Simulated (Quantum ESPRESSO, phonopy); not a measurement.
# CaSe: pressure against volume, fitted and tested on a withheld row

The database entry behind the starting cell differs from later determinations by our own check (0.1 to 0.3 % short, probably kX units), so it need not match the best structure at ambient conditions.

System: CaSe, 1 Ca and 1 Se in the cell, space group Fm-3m. From the study “CaSe (Fm-3m): a volume series of phonon spectra”.

Method: DFT LDA, scalar-relativistic, plane waves, GBRV ultrasoft pseudopotentials (Quantum ESPRESSO 7.5). Settings shared by all rows: cutoff 40 Ry. The q-mesh is coarse, and the expansion can converge slowly with it.

Computed values, one withheld:

```csv
volume (Å³/atom),pressure (GPa)
23.551,1.860
23.915,0.892
24.279,-0.005
24.643,?
25.008,-1.602
25.493,-2.538
```

**Question.** What pressure should the row at volume = 24.643 Å³/atom hold? Fit a suitable law to the other rows.

**Law.** The bulk modulus is B = −dP/d ln V, and it changes with volume, so the pressure is fitted as a parabola in u = ln(V/24.643). In symbols, P = c0 + c1 u + c2 u², with pressure in GPa.

**Fit.** Least squares on 5 rows gives c0 = -0.83474, c1 = -54.1346 and c2 = 116.678.

```csv
volume (Å³/atom),u,computed,fit,computed − fit
23.551,-0.045325,1.860,1.8586,0.0014
23.915,-0.029987,0.892,0.8935,-0.0015
24.279,-0.014881,-0.005,-0.0033,-0.0017
25.008,0.014703,-1.602,-1.6055,0.0035
25.493,0.033911,-2.538,-2.5363,-0.0017
```

At V = 24.643, where u = 0, the slope gives B = −dP/d ln V = 54.1 GPa. The fit crosses zero pressure at u = -0.0149, V = 24.28 Å³/atom.

**Prediction.** At volume = 24.643 Å³/atom, u = 0, so the law predicts -0.8347 GPa. The computed value is -0.834 GPa, within one unit of its last digit of the prediction. The row lies between fitted rows, so this is an interpolation. The miss is of the size of the rounding of the printed values.

Wall times in the study that this comes from, which may hold more runs than are used here (LDA, CaSe, cutoff 40 Ry), on shared hosts:

| program | run | atoms | k-mesh | supercell | hardware | runs | wall time |
| --- | --- | --- | --- | --- | --- | --- | --- |
| Quantum ESPRESSO's pw.x | SCF | 2 | 6×6×6 | – | 8 MPI ranks of Arm Neoverse V1 | 1 | 1.9 s |
| Quantum ESPRESSO's pw.x | cell relaxation | 2 | 8×8×8 | – | 8 MPI ranks of Arm Neoverse V1 | 1 | 11 s |
| Quantum ESPRESSO's pw.x | SCF | 2 | 8×8×8 | – | 8 MPI ranks of Arm Neoverse V1 | 6 | 2.7 to 3 s each |
| Quantum ESPRESSO's ph.x | phonons by linear response | 2 | 8×8×8 | – | 8 MPI ranks of Arm Neoverse V1 | 6 | 37 to 39 s each |
| Quantum ESPRESSO's pw.x | SCF | 16 in the unit cell | 3×3×3 | 2×2×2 | 4 MPI ranks of Arm Neoverse V1 | 7 | 86 to 100 s each |

Each time is that of one step. Some steps read the files of earlier runs, which need not all be listed here.

[Logs are printed without paths, hosts, clocks, repeated set-up lines and the standing remarks that a program may print on its own settings, such as how far it seeks lower states.]

[Hosts, paths, dates, database ids (printed as entryN), source tags and the programs' standing remarks are cut or masked in the printed files.]

[A step with changed settings may run another functional than the one named; its input shows which.]
